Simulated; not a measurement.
# Electron–phonon scattering in TaC (Fm-3m), part 2 of 3

How good a conductor is TaC (Fm-3m) when only phonons scatter, and how much computing does the answer need?

DFT PBE, scalar-relativistic, plane waves, PAW; PAW set soft_1.

So far. Step 2 (Relaxation): The largest force is now zero by symmetry and the largest stress component 0.027 GPa, small enough for phonons. Step 3 (Electron–phonon run: q 3×3×3, k 9×9×9, scattering …): The run stops because a mode is imaginary on the scattering mesh, where no scattering rate is defined; denser k meshes, other smearings and, between solved wavevectors, finer q meshes show whether the instability is real. The relaxed cell has a = 4.476 Å (conventional setting).

### Step 4. Resistivity: Fermi–Dirac smearing of 0.25 eV

A wider smearing, here an electronic temperature near 2,900 K, can hold a lattice whose soft mode comes from sharp features of the Fermi surface; what follows then describes hot electrons.

input.yaml

```yaml
crystal:
  lattice:
    - [0.0, 2.2378791369, 2.2378791369]
    - [2.2378791369, 0.0, 2.2378791369]
    - [2.2378791369, 2.2378791369, 0.0]
  atoms:
    - { symbol: Ta, position: [0.0, 0.0, 0.0] }
    - { symbol: C, position: [0.5, 0.5, 0.5] }
kpoints:
  mp_grid: { grid: [9, 9, 9] }
hamiltonian:
  xc: pbe
  pseudopotentials: { kind: paw, paw: { folder: soft_1 } }
scf:
  occupations: { method: fermi_dirac, width: 0.25 }
output:
  eigenvalues: true
phonons:
  method: dfpt
  qmesh: [3, 3, 3]
  temperatures: { t_max: 1000, t_step: 50 }
  qpath:
    path:
      - [[0.0, 0.0, 0.0], [0.5, 0.0, 0.5], [0.625, 0.25, 0.625]]
      - [[0.375, 0.375, 0.75], [0.0, 0.0, 0.0], [0.5, 0.5, 0.5], [0.5, 0.25, 0.75], [0.5, 0.0, 0.5]]
    npoints: 10
  electrical_resistivity:
    mesh: [12, 12, 12]
    temperatures: [20.0, 50.0, 77.0, 100.0, 150.0, 200.0, 300.0, 400.0, 600.0, 800.0]
```

Launch:

```
> dft run input.yaml --threads 4 --pin off --max-ram 12288MiB --backend cpu --events-out ev --progress --plain --runs-dir out
```

Numbers of over 12 decimals in the logs are rounded to 6 here.

Output:

```text
[...]
Crystal: 2 atoms, lattice volume = 22.415 Å³
Basis set: ecut = 420 eV, 411 PW (Γ), exchange–correlation on 48×48×48 points (8 copies of the dense FFT grid, shifted against one another)
Bands: 13, of which v1, the nominal top of the filled ones, is band 9 counted from 1 (8 counted from 0)
Symmetry: 48 space group operations
k-points: 35 of 729
[...]
SCF iter   1: F=—  HF=-10186.402177 eV  |F-HF|=—  |Δ(HF+E_count)|=         —  Δρ=1.09e-1  dr2=3.83e0  ethr=3.10e-3  ⟨swp⟩=5.0  Hψ=4915  notcnv=0
automatic band count: the SCF goes on with 17 bands, as 13 were too few: the levels above may hold too much charge
[...]
SCF iter   2: F=—  HF=-10185.985881 eV  |F-HF|=—  |Δ(HF+E_count)|=   4.16e-1  Δρ=8.19e-2  dr2=2.16e0  ethr=3.10e-3  ⟨swp⟩=1.2  Hψ=883  notcnv=0
[...]
SCF iter   8: F=-10185.440571 eV  HF=-10185.440571 eV  |F-HF|=3.64e-12  |Δ(HF+E_count)|=  7.60e-10  Δρ=2.73e-7  dr2=8.27e-12  ethr=1.00e-12  ⟨swp⟩=6.8  Hψ=2706  notcnv=0
SCF 1 converged in 8 iterations: F = -10185.440571 eV  dr2 = 8.27e-12
[...]
phonons: the bands overlap, so this run is a metal and interpolates without the dipole-dipole term. If the crystal is really an insulator or semiconductor, its LO-TO splitting is missing
NSCF: frozen V_eff on 35 k-points
[...]
DFPT response loops at q = (0, 0, 0) (fractional): preconditioner auto → Kerker (q_TF=auto, 2.605 Å⁻¹) (partly filled bands, converged f_vac=0.000); β = 1.00, the filter's whole step (`scf.mixing.beta` (0.50) is not read by the response loops under this deck's `scf.mixing.preconditioner`; to damp them name `kerker` or `kerker_dos`, under which they read `scf.mixing.beta`, and type it under 1.00, their step now; both keys bind the ground state too); Broyden in place of MSR1
[...]
Bands: 17, of which v1, the nominal top of the filled ones, is band 9 counted from 1 (8 counted from 0)
SCF iter   1: F=—  HF=-10186.402177 eV  |F-HF|=—  |Δ(HF+E_count)|=         —  Δρ=1.09e-1  dr2=3.83e0  ethr=3.10e-3  ⟨swp⟩=5.0  Hψ=2697  notcnv=0
[...]
SCF iter   8: F=-10185.440571 eV  HF=-10185.440571 eV  |F-HF|=0.00e0  |Δ(HF+E_count)|=  7.60e-10  Δρ=2.74e-7  dr2=8.28e-12  ethr=1.00e-12  ⟨swp⟩=2.0  Hψ=1606  notcnv=0
SCF 2 converged in 8 iterations: F = -10185.440571 eV  dr2 = 8.28e-12
[...]
SCF converged after 8 iterations
Free energy (F): -10185.440571 eV
[...]
Internal energy: -10185.308959 eV  (E = F + TS)
E sigma→0 (E₀):  -10185.374765 eV
Entropy (-TS):   -0.131612 eV (-65.806 meV/atom)
Fermi energy:    19.597596 eV
[...]
--- Band table (eV; the first three rows and the last of 35) ---
  k-point 0: bands = [... 5 lower, 18.3261, 18.3261, 18.3261, 19.1206, 19.1206, 19.1206, 20.2827, 20.2827, ... 4 higher]
  k-point 1: bands = [... 5 lower, 16.9283, 17.3926, 17.3926, 18.9040, 18.9040, 19.8233, 22.1066, 22.1066, ... 4 higher]
  k-point 2: bands = [... 5 lower, 14.9324, 15.8900, 15.8900, 19.7641, 19.7641, 20.4410, 24.6575, 24.6575, ... 4 higher]
  k-point 34: bands = [... 5 lower, 13.9327, 14.6740, 14.9914, 20.6643, 21.6340, 23.6653, 24.6344, 26.2219, ... 4 higher]
[...]
ASR residual: 6.996e-4 → 0.000e0 eV/Å²; symmetrization residual: 7.486e-8 eV/Å²
  ASR residual per site (eV/Å²): 7.00e-4 1.05e-4
  Γ frequencies (cm⁻¹): 0.00 0.00 0.00 536.56 536.56 536.56
--- Phonons (arbitrary-q DFPT): 4 irreducible q on the 3×3×3 mesh ---
[...]
interpolated dispersion: 62 rows × 6 modes
[...]
zero-point energy: 0.136135 eV/cell   skipped modes (ω ≤ 0): 3   left out of the sums: 3.62e-5 of the cell's modes: C_V's classical limit lies that fraction below 3 k_B per atom; for a crystal, a wire or a layer, F and S can be off by more, and a phonons.interpolated_qmesh denser along its periods is the remedy for the sampling
--- Electrical resistivity: potentials and phonons of a 3×3×3 supercell ---
  scattering by harmonic phonons alone, with no dipole-dipole term; scattering by other electrons, impurities, surfaces and spin disorder is left out, and so is spin–orbit coupling
  the resistivity is that of a variational response, whose dependence on the energy is improved iteratively
  at the Fermi level of each mesh (of a tensor a third of its trace):
           mesh   spin    states/(eV spin)  plasma energy (eV)         λ      λ_tr    ħω_log (meV)
       12×12×12                     0.3119              8.0554    0.7356    0.9435          22.768
          6×6×6                     0.2927              7.3388    0.6597    0.8405          22.548
          3×3×3                     0.2488              7.4737    0.5431    0.6017          21.286
  resistivity on the deck's mesh, µΩ·cm:
     T (K)       trace/3  mesh converged            xx            yy            zz    lowest order   relaxation time
     20.00     3.9679e-3              no     3.9679e-3     3.9679e-3     3.9679e-3       1.4369e-2         4.6552e-3
     50.00     5.4210e-1              no     5.4210e-1     5.4210e-1     5.4210e-1       8.4627e-1         4.8694e-1
     77.00      1.9259e0              no      1.9259e0      1.9259e0      1.9259e0        2.2556e0          1.5431e0
    100.00      3.2564e0              no      3.2564e0      3.2564e0      3.2564e0        3.5256e0          2.5411e0
    150.00      6.0841e0              no      6.0841e0      6.0841e0      6.0841e0        6.3320e0          4.7208e0
    200.00      8.9691e0              no      8.9691e0      8.9691e0      8.9691e0        9.2670e0          6.9973e0
    300.00      1.4994e1              no      1.4994e1      1.4994e1      1.4994e1        1.5388e1          1.1816e1
    400.00      2.1078e1              no      2.1078e1      2.1078e1      2.1078e1        2.1558e1          1.6707e1
    600.00      3.3036e1              no      3.3036e1      3.3036e1      3.3036e1        3.3718e1          2.6325e1
    800.00      4.4758e1              no      4.4758e1      4.4758e1      4.4758e1        4.5675e1          3.5756e1
  mean free path at 20 K (of a tensor a third of its trace): 22562 nm by what each carries, 18256 by the Fermi surface alone
  Hall coefficient in a weak field at 20 K (a third of the trace): -1.205e-10 m³/C (as a tensor it moves by 5.3 % between the two finest meshes); by each state's relaxation time: -1.281e-10 m³/C; by a constant relaxation time: -1.019e-10 m³/C
[...]
the resistivity times a path that all electrons share, by the Fermi surface of the deck's mesh alone (a third of the trace): 7.244e-16 Ω·m²
  not converged in the mesh (λ; λ_tr; the resistivity at 20 K by 5.27 %; the resistivity at 50 K by 10.11 %; the resistivity at 77 K by 8.27 %; the resistivity at 100 K by 7.82 %; the resistivity at 150 K by 7.58 %; the resistivity at 200 K by 7.45 %; the resistivity at 300 K by 7.25 %; the resistivity at 400 K by 7.19 %; the resistivity at 600 K by 7.35 %; the resistivity at 800 K by 7.66 %): between neighbouring me [...]
  vibrations of 27 cells: unjudged by the run; compare a larger repeat
  the changes of the potential over all sites missed a rigid shift's by 0.00 % (the site terms' by 0.03 %)
  at the force constants' own smearing the fine mesh and the k-points of their solves give squared frequencies that differ by 1.4 % of the larger at the most, at (0, 0, 0.3333)
```

Wall time 39 s (4 threads of AMD EPYC 9R14 (Zen 4), shared host); peak memory 1.7 GiB; 2.4 min of CPU time.

In the SCF lines HF is the Harris–Foulkes energy and dr2 the Hartree energy of the density residual, in eV; the loop may stop once dr2 is under the threshold and the program's other checks hold. Hψ counts applications of the Hamiltonian.

Numbers from this step:

```yaml
zero_point_energy: 0.1361 eV/cell
share_of_imaginary_modes_in_the_plain_interpolation_between_solved_wavevectors: 0
highest_frequency_solved_or_plainly_interpolated: 682.1 cm⁻¹
debye_temperature_second_moment: 807 K
resistivity_at_300_k: 14.99 μΩ cm
coupling_constant_lambda: 0.7356
density_of_states_at_the_fermi_level: 0.3119 states/eV a spin and cell
log_mean_phonon_energy_omega_log: 22.77 meV
transport_coupling_constant_lambda_tr: 0.9435, 0.9435, 0.9435 (xx, yy, zz)
drude_plasma_energy: 8.055, 8.055, 8.055 eV (xx, yy, zz)
resistivity_times_mean_free_path: 7.244, 7.244, 7.244 × 10⁻¹⁶ Ω m² (xx, yy, zz)
second_moment_phonon_energy_omega: 38.95 meV, from the broadened α²F curve
coupling_lambda_by_branch: 0.232, 0.153, 0.178, 0.0532, 0.0534, 0.0672 (branches by rank of frequency)
```

Solved on the 3×3×3 mesh alone; all other wavevectors are interpolated. Phonon branches along the path, in cm⁻¹:

```
    point  branch 1  branch 2  branch 3  branch 4  branch 5  branch 6
        Γ         0         0         0       537       537       537
  halfway       121       123       123       552       552       627
        X       134       134       152       560       560       576
  halfway       133       138       154       571       572       576
        U       125       146       159       575       598       604
jump to K       125       146       159       575       598       604
  halfway        91       138       150       557       600       634
        Γ         0         0         0       537       537       537
  halfway        98        98       155       575       575       612
        L       106       106       184       619       619       682
  halfway       114       134       170       596       609       645
        W       120       156       156       572       572       632
  halfway       129       144       156       564       576       597
        X       134       134       152       560       560       576
```

The phonon branches as a text plot (rows in cm⁻¹):

```
    668 |                                     ********
    639 |      **           *****            *        ******
    611 |    **  ***      ********          * **********    **
    583 |   *       *********    ***       ***        ***********
    554 | *************      *********  ****                *****
    526 |**                          ****
    497 |
    469 |
    441 |
    412 |
    384 |
    355 |
    327 |
    298 |
    270 |
    242 |
    213 |
    185 |                                     ********
    156 |         ***************           **        ***********
    128 |      *************    ****       *        *************
     99 |   ***             *********     ************
     71 |  *                      ***    **
     43 | *                          *  **
     14 |*                            ***
         Γ           X  U|K            Γ         L        W     X
```

The Eliashberg function α²F has structure finer than the step of the table below, so its rows give means over 2.5 meV, whole bins alone (the curve runs from 0.325 to 83.0 meV). Peaks (meV: height): α²F 19.20: 1.04, 75.15: 0.891, 77.11: 0.684; α²F tr 19.20: 1.42, 75.15: 1.10, 77.11: 0.813.

The Eliashberg function α²F by phonon energy; means over each step:

```
phonon energy (meV)      α²F   α²F tr
                2.5   2.3e-5        0
                5.0   5.7e-4   1.4e-4
                7.5  0.00232   8.8e-4
               10.0   0.0163   0.0171
               12.5    0.358    0.481
               15.0    0.408    0.569
               17.5    0.452    0.599
               20.0    0.569    0.754
               22.5  0.00212  0.00244
               25.0        0        0
               27.5        0        0
               30.0        0        0
               32.5        0        0
               35.0        0        0
               37.5        0        0
               40.0        0        0
               42.5        0        0
               45.0        0        0
               47.5        0        0
               50.0        0        0
               52.5        0        0
               55.0        0        0
               57.5        0        0
               60.0        0        0
               62.5        0        0
               65.0  0.00114   5.1e-4
               67.5    0.142    0.112
               70.0    0.353    0.327
               72.5    0.534    0.532
               75.0    0.641    0.743
               77.5    0.553    0.671
               80.0    0.314    0.412
```

Resistivity, by row:

```
T (K)  ρ_xx (μΩ cm)      ρ_yy      ρ_zz  ρ by Ziman's lowest order, mean  ρ by relaxation times, mean  within 2 % of the coarser mesh
   20      0.003968  0.003968  0.003968                          0.01437                     0.004655                              no
   50        0.5421    0.5421    0.5421                           0.8463                       0.4869                              no
   77         1.926     1.926     1.926                            2.256                        1.543                              no
  100         3.256     3.256     3.256                            3.526                        2.541                              no
  150         6.084     6.084     6.084                            6.332                        4.721                              no
  200         8.969     8.969     8.969                            9.267                        6.997                              no
  300         14.99     14.99     14.99                            15.39                        11.82                              no
  400         21.08     21.08     21.08                            21.56                        16.71                              no
  600         33.04     33.04     33.04                            33.72                        26.33                              no
  800         44.76     44.76     44.76                            45.68                        35.76                              no
```

Some points of the scattering mesh along the symmetry lines, up to three branches each (those of largest λ), at most 39 rows; the frequencies are those of the scattering step, which can differ from the solved and plainly interpolated ones; single rows converge slowly. Mode couplings:

```
    q1      q2      q3  branch  ħω (meV)     λ_q  half width (meV)
0.1667       0  0.1667       1     10.26  0.0612            0.0063
0.1667       0  0.1667       3     15.56   0.184            0.0436
0.1667       0  0.1667       6     76.25  0.0745             0.425
0.4167       0  0.4167       1     17.82  0.0519            0.0161
0.4167       0  0.4167       2     17.82  0.0519            0.0161
0.4167       0  0.4167       3     19.62  0.0771            0.0291
0.5833  0.1667  0.5833       1     17.56  0.0887            0.0268
0.5833  0.1667  0.5833       2     19.16   0.109            0.0391
0.5833  0.1667  0.5833       6     74.04  0.0592             0.318
  0.25    0.25    0.25       1     12.54  0.0759            0.0117
  0.25    0.25    0.25       2     12.54  0.0759            0.0117
  0.25    0.25    0.25       3     19.79  0.0657            0.0252
0.4167  0.4167  0.4167       1     11.96     0.3            0.0421
0.4167  0.4167  0.4167       2     11.96     0.3            0.0421
0.4167  0.4167  0.4167       3     19.83   0.388              0.15
   0.5  0.4167  0.5833       1     11.94   0.449            0.0626
   0.5  0.4167  0.5833       2     13.92   0.252             0.048
   0.5  0.4167  0.5833       3     18.82    0.48             0.167
   0.5  0.1667  0.6667       1     16.92   0.305            0.0855
   0.5  0.1667  0.6667       2     19.24  0.0559            0.0203
   0.5  0.1667  0.6667       4     70.95   0.055             0.271
   0.5       0     0.5       1     18.06  0.0652            0.0209
   0.5       0     0.5       2     18.06  0.0652            0.0209
   0.5       0     0.5       6     74.94  0.0434             0.239
```

[end of part 2 of 3]

[Logs are printed without paths, hosts, clocks, repeated set-up lines and the standing remarks that a program may print on its own settings, such as how far it seeks lower states.]

[Hosts, paths, dates, database ids (printed as entryN), source tags and the programs' standing remarks are cut or masked in the printed files.]
